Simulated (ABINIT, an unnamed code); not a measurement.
# CsPbCl3 (Pm-3m): changed settings of a GW run in ABINIT, part 2 of 2

What do changed inputs do to GW on CsPbCl3 (Pm-3m)?

ABINIT 10.8.3; PBE and many-body steps on it, plane waves. Known limits of the many-body steps: not at the basis limit; no spin-orbit coupling; coarse k mesh.

So far. Step 2 (Screening, 2×2×2 mesh, 240 bands, screening to 141.5 eV): Local fields lower ε∞ by 12 %. On a Γ-centred mesh this coarse the value itself is usually too large, while a short band sum pulls it down. Step 3 (Base): The gap on the mesh goes from 1.93 eV to 3.21 eV, a correction of +1.28 eV.

### Step 5. Screening cutoff above the file's

Level of this step: G0W0 on PBE, plane waves, norm-conserving pseudopotentials (ABINIT).

run.abi

```
acell 3*1.0 Angstrom
rprim 
  5.605000000000 0.000000000000 0.000000000000
  0.000000000000 5.605000000000 0.000000000000
  0.000000000000 0.000000000000 5.605000000000
ntypat 3
znucl 55 82 17
natom 5
typat 1 2 3 3 3
xred 
  0.000000000000 0.000000000000 0.000000000000
  0.500000000000 0.500000000000 0.500000000000
  0.500000000000 0.500000000000 0.000000000000
  0.000000000000 0.500000000000 0.500000000000
  0.500000000000 0.000000000000 0.500000000000
pp_dirpath "pseudos"
pseudos "Cs.upf, Pb.upf, Cl.upf"
ecut 32
ngkpt 2 2 2
nshiftk 1
shiftk 0 0 0
kptopt 1
chksymbreak 0
istwfk *1
occopt 1
irdwfk 1
optdriver 4
nband 240
gwcalctyp 0
ecutsigx 32
symsigma 1
nkptgw 2
kptgw 
  0.5000000000 0.5000000000 0.5000000000
  0.0000000000 0.0000000000 0.0000000000
bdgw 
  23 29
  24 29
ecuteps 20.8
irdscr 1
ppmodel 1
indata_prefix "in"
outdata_prefix "out"
tmpdata_prefix "tmp"
gwmem 10
```

Run with:

```bash
$ OMP_NUM_THREADS=2 mpirun -n 2 abinit run.abi > log
```

What it wrote:

```text
.Version 10.8.3 of ABINIT. v10.8.2 released Aug 2026.

 Symmetries : space group Pm -3 m (#221); Bravais cP (primitive cubic)
[... echo of the input left out ...]
== DATASET  1 ==================================================================
-   mpi_nproc: 2, omp_nthreads: 2 (-1 if OMP is not activated)

--- !DatasetInfo
iteration_state: {dtset: 1, }
dimensions: {natom: 5, nkpt: 4, mband: 240, nsppol: 1, nspinor: 1, nspden: 1, mpw: 10280, }
cutoff_energies: {ecut:  32.0, pawecutdg:  -1.0, }
electrons: {nelect:   5.20000000E+01, charge:   0.00000000E+00, occopt:   1.00000000E+00, tsmear:   1.00000000E-02, }

 SIGMA: Calculation of the GW corrections

 Based on a program developped by R.W. Godby, V. Olevano, G. Onida, and L. Reining.
 Incorporated in ABINIT by V. Olevano, G.-M. Rignanese, and M. Torrent.
.Using double precision arithmetic ; gwpc =  8

[... cell and pseudopotentials left out ...]
--------------------------------------------------------------------------------

 ==== K-mesh for the wavefunctions ====
 Number of points in the irreducible wedge :     4
[... list of points left out ...]
 Together with 48 symmetry operations and time-reversal symmetry
 yields     8 points in the full Brillouin Zone.

 ==== Q-mesh for screening function ====
 Number of points in the irreducible wedge :     4
[... list of points left out ...]
 Together with 48 symmetry operations and time-reversal symmetry
 yields     8 points in the full Brillouin Zone.

 vcoul_init : cutoff-mode = AUXILIARY_FUNCTION
 q-points for optical limit:   1
     1)      0.000010    0.000020    0.000030
 setmesh: FFT mesh size selected  =    54x   54x   54
          total number of points  =       157464

 Number of electrons calculated from density =   52.0000; Expected =   52.0000
[...]
number of omega for Sigma on real axis              0
 max omega for Sigma on real axis  [eV]           0.00
 zcut for avoiding poles [eV]                     0.10

 EPSILON^-1 parameters (SCR file):
 dimension of the eps^-1 matrix on file            691
 dimension of the eps^-1 matrix used               691
 number of plane-waves for wavefunctions         10251
 number of bands                                   240
 number of q-points in IBZ                           4
 number of frequencies                               2
 number of real frequencies                          1
 number of imag frequencies                          1

 matrix elements of self-energy operator (all in [eV])

 Perturbative Calculation

--- !SelfEnergy_ee
iteration_state: {dtset: 1, }
kpoint     : [   0.500,    0.500,    0.500, ]
spin       : 1
KS_gap     :    1.932
QP_gap     :    3.212
Delta_QP_KS:    1.280
data: !SigmaeeData |
     Band     E0 <VxcDFT>   SigX SigC(E0)      Z dSigC/dE  Sig(E)    E-E0       E
       23   0.573 -14.257 -18.504   2.908   0.772  -0.296 -15.290  -1.033  -0.460
       24   0.573 -14.257 -18.504   2.908   0.772  -0.296 -15.290  -1.033  -0.460
       25   0.573 -14.257 -18.504   2.908   0.772  -0.296 -15.290  -1.033  -0.460
[...]
--- !SelfEnergy_ee
iteration_state: {dtset: 1, }
kpoint     : [   0.000,    0.000,    0.000, ]
spin       : 1
KS_gap     :    5.879
QP_gap     :    7.175
Delta_QP_KS:    1.296
data: !SigmaeeData |
     Band     E0 <VxcDFT>   SigX SigC(E0)      Z dSigC/dE  Sig(E)    E-E0       E
[...]
28   7.070  -6.633  -2.878  -3.243   0.843  -0.186  -6.201   0.432   7.502
       29   7.070  -6.633  -2.878  -3.243   0.843  -0.186  -6.201   0.432   7.502

== END DATASET(S) ==============================================================
================================================================================

 -outvars: echo values of variables after computation  --------
           etotal      0.0000000000E+00
            nband         240
             nkpt           4
          spgroup         221
 [... the other variables as echoed above ...]

 Calculation completed.
```

The run ended normally, though the input holds a fault or crude settings.

The fault put into this input: screening cutoff above the file's. It printed a gap of 3.21 eV, the value of the sound run: the program fell back on what its files hold, so an unchanged gap is no proof of convergence.

### Step 6. Side by side

```
            run   mesh  bands  screening cutoff (eV)  DFT gap (eV)  gap on the mesh (eV)  direct (eV)  ε∞ used
           base  2×2×2    240                  141.5         1.932                 3.212        3.212     7.22
exchange cutoff  2×2×2    240                  141.5         1.932                 3.212        3.212     7.22
```

### Step 7. Outcome

| Property | Result |
| --- | --- |
| base | 3.212 eV |
| exchange cutoff | 3.212 eV |
| known limits | not at the basis limit; no spin-orbit coupling; coarse k mesh |

**Reading.** Exchange cutoff: no change against base (keys changed: ecutsigx). Bands and cutoff are finite, so the gap is not at the basis limit. The miss can reach some tenths of an eV and take either sign; the mesh is an error of its own. In the G0W0 runs levels were corrected at 2 k points alone, so a gap called «on the mesh» is the least over those, and an edge elsewhere would be missed. The 2×2×2 mesh is coarse for this cell, which bears on the long-range parts of exchange and screening. Where an edge is built on 6p states of lead, bismuth or thallium, scalar-relativistic gaps usually stand too wide, by a few tenths to over one eV. This is the ideal cubic cell; many perovskites, halides above all, are cubic only on average, and local tilts or off-centring can widen the gap. The many-body steps are scalar-relativistic: spin-orbit coupling is not in them.

[Paths, hosts, dates, memory and timing lines, banners, echoed tables and standing remarks are left out of the program output.]

[Logs are printed without paths, hosts, clocks, repeated set-up lines and the standing remarks that a program may print on its own settings, such as how far it seeks lower states.]

[Runs of the session that timed out or met a known fault of the program may be left out.]

[Hosts, paths, dates, database ids (printed as entryN), source tags and the programs' standing remarks are cut or masked in the printed files.]

[G0W0 gaps are taken among the corrected bands and points alone; a level outside them can change the order at an edge.]

[Where the unnamed code stands beside ABINIT at settings called matched, ABINIT's density can come from a denser mesh and the files from another edition; pairs whose starting gaps differed by over 0.03 eV were left out, so agreement reads better than it is.]
